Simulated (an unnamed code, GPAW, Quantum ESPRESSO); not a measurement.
# Angle-resolved view of monolayer Al2ZnS4, part 6 of 6

Aim: the bands that angle-resolved photoemission would see on monolayer Al2ZnS4, and the vacuum level.

unnamed code, Quantum ESPRESSO 7.5 and GPAW 26.7.0; DFT, PBEsol, plane-wave PAW, default files, scalar-relativistic (the session's first sound run).

So far, work function, upper face (eV): step 3 (relaxation, PBEsol) 3.38; step 4 (bands by layer, PBEsol) 3.26; step 6 (Quantum ESPRESSO: planar potential) 3.26.

## (9) The same cell in GPAW

This step: DFT, PBEsol, PAW datasets of GPAW, plane waves, scalar-relativistic (GPAW 26.7.0).

GPAW, with its own PAW datasets and plane waves, is a further check on the main run's cell.

File run.py:

```python
import json
import numpy as np
from ase import Atoms
from ase.parallel import paropen
from gpaw import GPAW, PW, FermiDirac, Mixer, MixerDif, setup_paths

setup_paths.insert(0, '.')
atoms = Atoms(['S', 'Al', 'S', 'Al', 'S', 'Zn', 'S'],
              cell=[[3.69613, 0.0, 0.0], [-1.848065, 3.200943, 0.0], [0.0, 0.0, 23.983768]],
              scaled_positions=[[0.0, 0.0, 0.684583], [0.333333, 0.666667, 0.646743], [0.333333, 0.666667, 0.555093], [0.666667, 0.333333, 0.496794], [-0.0, -0.0, 0.451865], [-0.0, -0.0, 0.344204], [0.666667, 0.333333, 0.31951]],
              pbc=(True, True, False))
params = dict(mode=PW(420),
              xc='PBEsol',
              kpts={'size': (12, 12, 1), 'gamma': True},
              occupations=FermiDirac(0.02),
              nbands=-9,
              maxiter=200,
              txt='gs.txt',
              mixer=Mixer(0.05, 8, 80),
              poissonsolver={'dipolelayer': 'xy'})
atoms.calc = calc = GPAW(**params)
atoms.get_potential_energy()
ef = calc.get_fermi_level()
nk, ns = len(calc.get_ibz_k_points()), calc.get_number_of_spins()
out = dict(free=atoms.get_potential_energy(force_consistent=True), ef=ef, nel=calc.get_number_of_electrons(), cell=atoms.cell[:], frac=atoms.get_scaled_positions(wrap=False),
           eig=[[calc.get_eigenvalues(k, s) for k in range(nk)] for s in range(ns)], forces=atoms.get_forces(apply_constraint=False))
out['v'] = calc.get_electrostatic_potential().mean(axis=(0, 1))
out['site_potential'] = calc.get_atomic_electrostatic_potentials()
dos = calc.dos(shift_fermi_level=False)
e = ef + np.arange(-30, 12, 0.05)
out['e'], out['dos'] = e - ef, dos.raw_dos(e, width=0.12)
kpts = [[0.333333, 0.333333, 0.0], [0.316667, 0.316667, 0.0], [0.3, 0.3, 0.0], [0.283333, 0.283333, 0.0], ..., [0.35, 0.3, 0.0]]  # list cut here
bands = calc.fixed_density(kpts=kpts, symmetry='off', txt='bands.txt', convergence={'bands': -2})
out['band_e'] = [[bands.get_eigenvalues(k, s) for k in range(len(kpts))] for s in range(ns)]
bands.write('bands.gpw', mode='all')
with paropen('out.json', 'w') as f:
    json.dump(out, f, default=lambda a: a.tolist())
```

Command:

```bash
$ gpaw-setup -f PBEsol S > setup.log
$ gpaw-setup -f PBEsol Al > setup.log
$ gpaw-setup -f PBEsol Zn > setup.log
$ OMP_NUM_THREADS=1 mpirun -n 4 gpaw python run.py > run.log
```

Numbers of over 12 decimals in the logs are rounded to 6 here.

Output:

```text
__  _  _
 | _ |_)|_||  |
 |__||  | ||/\| - 26.7.0

units:  Angstrom and eV
cores:  4
OpenMP: True

Versions:

Paths:

Git-hashes:

OMP_NUM_THREADS: 1

Environment variables:
  GPAW_CPUPY:          False
  GPAW_DEBUG:          False
  GPAW_MPI_BACKEND:    cgpaw
  GPAW_MPI_OPTIONS:    None
  GPAW_NO_C_EXTENSION: False
  GPAW_NO_GPU_MPI:     False
  GPAW_TRACE:          False
  GPAW_USE_GPUS:       False

Input parameters:
  mode=PW(ecut=420.0),
  kpts=MonkhorstPack(size=(12, 12, 1), gamma=True),
  maxiter=200,
  mixer=Pulay(name='pulay', nmaxold=8, beta=0.05, weight=80, sigma=0.015, g_ss=None),
  nbands=-9,
  occupations=Occupations(name='fermi-dirac', width=0.02, fixmagmom=False),
  poissonsolver=PoissonSolver(dipolelayer='xy'),
  xc=XC(name='PBEsol')

Diagonalizing LCAO Hamiltonian
Converting LCAO to pw mode

       SAl

        S

            Al

       S

       Zn   S

Atoms  # Å, Bohr magnetons
|   | symbol |         x |        y |         z |    initial magnetic moments |
|---|--------|-----------|----------|-----------|-----------------------------|
| 0 |      S |  0.000000 | 0.000000 | 16.418880 | ( 0.0000,  0.0000,  0.0000) |
| 1 |     Al | -0.000002 | 2.133963 | 15.511334 | ( 0.0000,  0.0000,  0.0000) |
| 2 |      S | -0.000002 | 2.133963 | 13.313222 | ( 0.0000,  0.0000,  0.0000) |
| 3 |     Al |  1.848067 | 1.066980 | 11.914992 | ( 0.0000,  0.0000,  0.0000) |
| 4 |      S |  0.000000 | 0.000000 | 10.837425 | ( 0.0000,  0.0000,  0.0000) |
| 5 |     Zn |  0.000000 | 0.000000 |  8.255309 | ( 0.0000,  0.0000,  0.0000) |
| 6 |      S |  1.848067 | 1.066980 |  7.663054 | ( 0.0000,  0.0000,  0.0000) |

Unit cell  # Å
| periodic |         x |        y |         z |   lengths |     angles |
|----------|-----------|----------|-----------|-----------|------------|
|      yes |  3.696130 | 0.000000 |  0.000000 |  3.696130 |  90.000000 |
|      yes | -1.848065 | 3.200943 |  0.000000 |  3.696130 |  90.000000 |
|       no |  0.000000 | 0.000000 | 23.983768 | 23.983768 | 119.999996 |

Number of symmetries: 1
Symmetry operations  # r_c * U_cc + t_c -> r_c
|   | kind |            matrix            |
|---|------|------------------------------|
| 0 |  E   |  1, 0, 0,  0, 1, 0,  0, 0, 1 |

BZ-sampling:
  Number of BZ points: 144
  Number of IBZ points: 74

  Monkhorst-Pack size: [12, 12, 1]
  Monkhorst-Pack shift: [0.041667, 0.041667, 0.0]

K-points  # in reciprocal-cell coordinates
|     |                                coordinates |     weight |
|-----|--------------------------------------------|------------|
|   0 | ( -0.00000000,  -0.00000000,   0.00000000) | 0.00694444 |
|   1 | ( -0.00000000,   0.08333333,   0.00000000) | 0.01388889 |
|   2 | ( -0.00000000,   0.16666667,   0.00000000) | 0.01388889 |
|   3 | ( -0.00000000,   0.25000000,   0.00000000) | 0.01388889 |
|   4 | ( -0.00000000,   0.33333333,   0.00000000) | 0.01388889 |
|   5 | ( -0.00000000,   0.41666667,   0.00000000) | 0.01388889 |
|   6 | ( -0.00000000,   0.50000000,   0.00000000) | 0.00694444 |
|   7 | (  0.08333333,  -0.41666667,   0.00000000) | 0.01388889 |
|   8 | (  0.08333333,  -0.33333333,   0.00000000) | 0.01388889 |
|   9 | (  0.08333333,  -0.25000000,   0.00000000) | 0.01388889 |
| ... |                                            |            |
|  73 | (  0.50000000,   0.50000000,   0.00000000) | 0.00694444 |

Plane wave coefficients: 5580
Cutoff: 420.0 eV

Spin-components: 1 (collinear spins)
Bands:           30
Projectors:      36
Spin-degeneracy: 2
Datatype:        complex128

  Storage: CPU
  Wave functions: 197_242_560 bytes (49_310_640 per core)
  Projectors: 210_392_064 bytes (52_598_016 per core)

Parallelization:
  kpt:    4
  domain: 1
  band:   1

Density:
  Valence electrons: 42.0
  Components: 1
  Grid points: [ 18  18 120]
  Charge: 0.0  # |e|

Potential:
  Grid points: [ 18  18 120]

species:
  S:
    name:    Sulfur
    Z:       16.0
    valence: 6
    core:    10
    charge:  0.0  # [|e|]
    compensation charges:
      type: gauss
      rc: 0.24  # [Å]
      lmax: 2
    cutoffs:
      filter: 1.77  # [Å]
      core: 1.66  # [Å]
    projectors
    | kind |    occ | energy [eV] | rcut [Å] |
    |------|--------|-------------|----------|
    |   3s |  2.000 |     -17.192 |    0.974 |
    |   3p |  4.000 |      -6.978 |    0.979 |
    |    s |        |      10.020 |    0.974 |
    |    p |        |      20.234 |    0.979 |
    |    d |        |       0.000 |    0.900 |

    Using partial waves for S as LCAO basis

  Al:
    name:    Aluminium
    Z:       13.0
    valence: 3
    core:    10
    charge:  0.0  # [|e|]
    compensation charges:
      type: gauss
      rc: 0.34  # [Å]
      lmax: 2
    cutoffs:
      filter: 1.91  # [Å]
      core: 2.36  # [Å]
    projectors
    | kind |    occ | energy [eV] | rcut [Å] |
    |------|--------|-------------|----------|
    |   3s |  2.000 |      -7.715 |    1.085 |
    |   3p |  1.000 |      -2.689 |    1.085 |
    |    s |        |      19.497 |    1.085 |
    |    p |        |      24.522 |    1.085 |
    |    d |        |       0.000 |    1.085 |

    Using partial waves for Al as LCAO basis

  Zn:
    name:    Zinc
    Z:       30.0
    valence: 12
    core:    18
    charge:  0.0  # [|e|]
    compensation charges:
      type: gauss
      rc: 0.37  # [Å]
      lmax: 2
    cutoffs:
      filter: 2.14  # [Å]
      core: 2.28  # [Å]
    projectors
    | kind |    occ | energy [eV] | rcut [Å] |
    |------|--------|-------------|----------|
    |   4s |  2.000 |      -5.996 |    1.286 |
    |   4p |  0.000 |      -1.076 |    1.270 |
    |   3d | 10.000 |     -10.170 |    1.180 |
    |    s |        |      21.215 |    1.286 |
    |    p |        |      26.135 |    1.270 |
    |    d |        |      17.041 |    1.180 |

    Using partial waves for Zn as LCAO basis

Reference energy: -105363.798383  # eV

eigensolver:
  PPCG
  Converge bands: occupied
  niter=2

density mixing:
  Pulay-Mixer
  Linear mixing parameters: 0.05
  Old densities: 8
  Fourier metric: weight=80, sigma=0.015

occupation numbers:
  Fermi-Dirac:
    width: 0.0200  # eV

<gpaw.new.pw.poisson.DipoleLayerPWPoissonSolver object at 0x5bc002dbc0b0>
xc functional:
  name: PBEsol with 2 nearest neighbor stencil

convergence criteria:
- Maximum [total energy] change in last 3 cyles: 0.0005 eV / valence electron
- Maximum integral of absolute [dens]ity change: 0.0001 electrons / valence electron
- Maximum integral of absolute [eigenst]ate change: 4e-08 eV^2 / valence electron
maximum number of iterations: 200

SCF iterations
|iter     |      energy | eigst |  dens |
|---------|-------------|-------|-------|
|iter:   1|  -34.298964 | +0.28 |       |
|iter:   2|  -34.117325 | -0.97 | -1.01 |
|iter:   3|  -33.845690 | -2.18 | -1.06 |
|iter:   4|  -33.364042 | -1.32 | -1.11 |
|iter:   5|  -33.340736 | -2.07 | -1.39 |
|iter:   6|  -33.319496 | -2.62 | -1.47 |
|iter:   7|  -33.317872 | -3.42 | -1.70 |
|iter:   8|  -33.317716c| -3.41 | -1.80 |
|iter:   9|  -33.318681c| -3.56 | -2.19 |
|iter:  10|  -33.316509c| -4.10 | -2.57 |
|iter:  11|  -33.314983c| -4.51 | -2.81 |
|iter:  12|  -33.314930c| -5.04 | -3.01 |
|iter:  13|  -33.314989c| -5.69 | -3.23 |
|iter:  14|  -33.314884c| -6.03 | -3.30 |
|iter:  15|  -33.315135c| -5.37 | -3.27 |
|iter:  16|  -33.314978c| -5.26 | -3.42 |
|iter:  17|  -33.314961c| -6.84 | -3.85 |
|iter:  18|  -33.314996c| -6.37 | -3.87 |
|iter:  19|  -33.314969c| -6.95 | -4.07c|
|iter:  20|  -33.314994c| -7.35 | -4.13c|
|iter:  21|  -33.314987c| -7.90c| -4.34c|

Converged in 21 steps
Energy contributions relative to reference atoms: (reference = -105363.798383)

Energy contributions:
  Kinetic:          32.422222
  Coulomb:         -28.908659
  Zero:              0.075256
  External:          0.000000
  Xc:              -36.903047
  Entropy:          -0.001519
  Spinorbit:         0.000000
  ----------------------------
  Free energy:     -33.315746
  Extrapolated:    -33.314987

dipole moment: (-15.479586, -26.568403, 0.220070)  # |e|*Ang

Fermi level: 0.241
Eigenvalues  # (at kpt = [-0.000, -0.000, 0.000])
| band index |      eig [eV] | occ [0-2] |
|------------|---------------|-----------|
|          0 |       -15.861 |     2.000 |
|        ... |               |           |
|         11 |        -4.304 |     2.000 |
|         12 |        -4.304 |     2.000 |
|         13 |        -3.437 |     2.000 |
|         14 |        -2.975 |     2.000 |
|         15 |        -2.975 |     2.000 |
|         16 |        -2.483 |     2.000 |
|         17 |        -2.483 |     2.000 |
|         18 |        -0.999 |     2.000 |
|         19 |         0.327 |     0.027 |
|         20 |         0.412 |     0.000 |
|         21 |         0.412 |     0.000 |
|         22 |         1.698 |     0.000 |
|         23 |         2.076 |     0.000 |
|         24 |         2.800 |     0.000 |
|         25 |         2.800 |     0.000 |
|         26 |         3.119 |     0.000 |
|        ... |               |           |
|         29 |         3.921 |     0.000 |

No gap
No difference between direct/indirect transitions
vacuum-level: 5.185  # V
Workfunctions: 3.262, 6.628 eV (top, bottom)

Forces  # eV/Ang
|        x |        y |        z |
|----------|----------|----------|
| -0.00001 |  0.00004 |  0.11163 |  # S    0
|  0.00001 | -0.00004 |  0.03996 |  # Al   1
|  0.00001 |  0.00000 |  0.02212 |  # S    2
| -0.00001 |  0.00002 | -0.00820 |  # Al   3
|  0.00001 | -0.00002 | -0.03936 |  # S    4
|  0.00002 | -0.00002 | -0.07664 |  # Zn   5
| -0.00002 |  0.00002 | -0.05637 |  # S    6

  Init:     3.310  # ╸
  Forces:   1.019  #

Max RSS: 389.152  # MiB
```

This step gave:

- free energy: -33.32 eV
- Fermi energy: 0.2408 eV
- work function, upper face: 3.262 eV
- work function, lower face: 6.628 eV
- DOS at the Fermi level: 0.898 states/eV/cell

A(k,E), total over k along the path and E. Zero: Fermi level.

Ten even steps from '_' (0.18 eV⁻¹) to '@' (6.03 eV⁻¹), each cell a mean:
```
==--::......::====----::::::::--**++--::::::::::::::....::==
..::----::....::--============++--..____....::::::::::::::..
....::::--==--::::--==========--::::::..______________::::..
____......::--==----------------::..__..::........::::::____
______..::::::::::..__..::..____..::..______..........______
........__________....______..::::::::::::..____..::..::....
____________________::==++++--..____..::::::::::::::________
________________..::--::::::--::::..____....::::..__________
......::::::::--::::..______..::..::----::::::::::::::......
__________..::::--::::::::::::::--......::::::::..__________
________....__....______________....____________....________
......::....::..______..............::______________::::....
::----::::::..::----====++++==::::::::====--------::::::--::
..____..::==++====--==++++++++++--::............::::..____..
::::--==----::....--==::::::----==++====::..........::::::::
==------::....::----::------::::::..::--++++================
======--------====--==--::--==--====--::..::--==----::--====
----------==++====++----------====--==++++++******++++==----
@@%%%%%%@@@@@@@@%%####********##%%%%%%##%%%%%%%%@@@@@@@@@@@@
####%%@@%%%%####**++++++++++++++**##########********%%%%####
----::..::--::......................::::..............::----
::::::::..__..::::::............::::......::..____......::::
```
Columns: k along the path (Å⁻¹) from 0 to 2.68; rows upwards: E (eV) from -7.7 to 3.61.

Peaks of A(k,E) at the labelled points: for each region the eleven nearest the zero at most, each over 6 % of that point's highest, and the highest may be left out; weight and spread sum the levels within three half widths or 0.3 eV, so near peaks share levels. Peaks of the spectral function, the first 40 of 105 rows:

```tsv
point	weight on	E (eV)	A (1/eV)	weight near the peak	rms spread of levels (eV)
K	total	-4.86	4.466	2	0.042
K	total	-4.2	3.551	2	0.088
K	total	-3.04	2.441	1	0
K	total	-2.52	2.377	1	0
K	total	-0.64	2.202	1	0
K	total	0.88	2.216	1	0
K	total	2.24	2.267	1	0
K	total	3.32	3.882	2	0.057
K	top	-7.08	1.842	0.836	0
K	top	-6.5	0.685	0.361	0.136
K	top	-5.98	0.436	0.272	0.156
K	top	-4.88	1.032	0.461	0.028
K	top	-4.24	1.121	0.565	0.072
K	top	-2.5	0.149	0.058	0
K	top	0.88	1.144	0.523	0
K	top	2.24	1.564	0.709	0
K	top	3.34	1.417	0.691	0.056
K	middle	-7.08	0.617	0.154	0
K	middle	-6.32	2.493	2.174	0.216
K	middle	-5.98	1.843	1.493	0.166
K	middle	-4.82	2.195	0.984	0.027
K	middle	-4.1	1.729	0.869	0.074
K	middle	-3.04	0.384	0.106	0
K	middle	-2.5	1.312	0.594	0
K	middle	0.88	0.756	0.345	0
K	middle	2.24	0.617	0.264	0
K	middle	3.28	1.911	0.998	0.054
K	bottom	-6.04	4.812	3.003	0.114
K	bottom	-5.48	2.359	0.888	0
K	bottom	-4.9	1.211	0.441	0.014
K	bottom	-4.24	0.995	0.461	0.076
K	bottom	-3.04	1.935	0.872	0
K	bottom	-2.52	0.629	0.212	0
K	bottom	-0.64	2.008	0.939	0
K	bottom	3.36	0.302	0.14	0.035
Γ	total	-4.54	4.582	2	0
Γ	total	-3.66	2.834	3	0.218
Γ	total	-3.22	4.929	2	0
Γ	total	-2.72	4.757	2	0
Γ	total	-1.24	2.317	1	0
```

The planar mean, electrostatic potential oscillates, so the rows of the table below give means over windows of 1 Å about each position, cut where the curve ends. Its maxima inside the range that stand out by 2 % of the span (Å: eV): 1.6: 6.63, 9.5: 3.56, 11.5: -8.64, 12.6: -5.15, 14.3: 0.444. Its minima: 7.8: -16.3, 10.9: -15.1, 11.9: -10.1, 13.3: -14.4, 16.4: -17.7.

From the Fermi level. The planar mean, electrostatic potential by z; means over each step:

```tsv
z (Å)	planar mean, electrostatic potential (eV)
0	5.99
1	6.63
2	6.63
3	6.63
4	6.63
5	6.61
6	6.26
7	-0.509
8	-12.7
9	0.481
10	0.541
11	-11.6
12	-8.52
13	-9.57
14	-2.76
15	-5.42
16	-14.1
17	-4.96
18	2.81
19	3.24
20	3.26
21	3.26
22	3.26
23	3.26
```

The DOS has structure finer than the step of the table below, so its rows give means over 0.5 eV, whole bins alone (the curve runs from -17.4 to 3.35 eV). Peaks (eV: height): -13.45: 6.07, -6.35: 15.7, -5.95: 17.7, -4.95: 5.16, -2.75: 6.30, -0.75: 5.86, 3.05: 5.02.

Table of DOS by E, zero at the Fermi level; means over each step:

```tsv
E (eV)	DOS (states/eV/cell)
-17.0	0
-16.5	0.00370
-16.0	0.651
-15.5	1.54
-15.0	3.12
-14.5	2.00
-14.0	1.07
-13.5	3.58
-13.0	0.0393
-12.5	0.668
-12.0	2.02
-11.5	1.32
-11.0	0
-10.5	0
-10.0	0
-9.5	0
-9.0	0.127
-8.5	1.79
-8.0	1.72
-7.5	2.46
-7.0	1.13
-6.5	10.3
-6.0	13.8
-5.5	5.76
-5.0	4.11
-4.5	4.28
-4.0	3.88
-3.5	3.72
-3.0	3.83
-2.5	2.72
-2.0	1.08
-1.5	1.28
-1.0	3.34
-0.5	2.21
0.0	1.00
0.5	1.59
1.0	2.75
1.5	2.10
2.0	3.75
2.5	1.60
3.0	3.97
```

Levels are drawn here with a half width of 0.15 eV, so heights of A(k,E) don't compare between steps with other widths.

## (10) One cell, several programs

Same cell, functional and SCF mesh; potentials, basis and cutoffs are each program's own. Levels count from each run's own zero.

```tsv
quantity	unnamed code	QE	GPAW
work function, upper face (eV)	3.26	3.26	3.26
level at K (eV)	-2.51	-2.51	-2.51
level at K (eV)	-0.65	-0.65	-0.65
level at K (eV)	0.88	0.89	0.88
level at K (eV)	2.23	2.21	2.23
level at Γ (eV)	-1.24	-1.25	-1.24
level at Γ (eV)	0.09	0.07	0.09
level at Γ (eV)	0.17	0.17	0.17
level at Γ (eV)	1.46	1.45	1.46
level at M (eV)	-1.37	-1.37	-1.36
level at M (eV)	-0.75	-0.76	-0.75
level at M (eV)	-0.12	-0.12	-0.12
level at M (eV)	0.43	0.43	0.43
```

## (11) Results

| Property | Result |
| --- | --- |
| work function | 3.26 eV (other face 6.62 eV) |

**Reading.** The Fermi level of monolayer Al2ZnS4 lies 3.26 eV (other face 6.62 eV) below the vacuum. At 21.2 eV the valence spectrum has its highest listed peaks within 10.8 eV at 4.9 eV (S 3p), 5.4 eV (S 3p), 6.3 eV (S 3p), 7.7 eV (S 3p) and 8.4 eV (S 3p). At 1486.7 eV the valence spectrum has its highest listed peaks within 13 eV at 5.0 eV (S 3p), 6.0 eV (Zn 3d) and 7.7 eV (mixed, S 3p leading). The shell named is the one with most of the intensity, cross sections included, not always the one with most states there. In the main run, from 1486.7 eV towards hard X-rays the S 3s share grows by 27 points, as its cross section falls more slowly with photon energy than those of the shells it gains on. The plane-wave programs agree on the work function, upper face to 0.01 eV. Over the 12 levels in this table, those of QE differ from the unnamed code's by 0.006 eV on average and 0.017 eV at most, matching each to the nearest level within 0.3 eV. Over the 12 levels in this table, those of GPAW differ from the unnamed code's by 0.001 eV on average and 0.003 eV at most, matching each to the nearest level within 0.3 eV. The structure comes from a computed Materials Project entry, not from a measurement. The in-plane lattice is the parent's, not this functional's own. Semilocal functionals put filled localised shells such as Zn 3d too near the top of the filled states. Small or evenly spaced maxima in the DOS and spectra can be ripples of the k-mesh.

[Logs are printed without paths, hosts, clocks, repeated set-up lines and the standing remarks that a program may print on its own settings, such as how far it seeks lower states.]

[Hosts, paths, dates, database ids (printed as entryN), source tags and the programs' standing remarks are cut or masked in the printed files.]

[Maps of the electrostatic potential energy from the unnamed code leave out the sawtooth potential of an applied field or a dipole correction, so their vacuum need not be flat; work functions include it.]
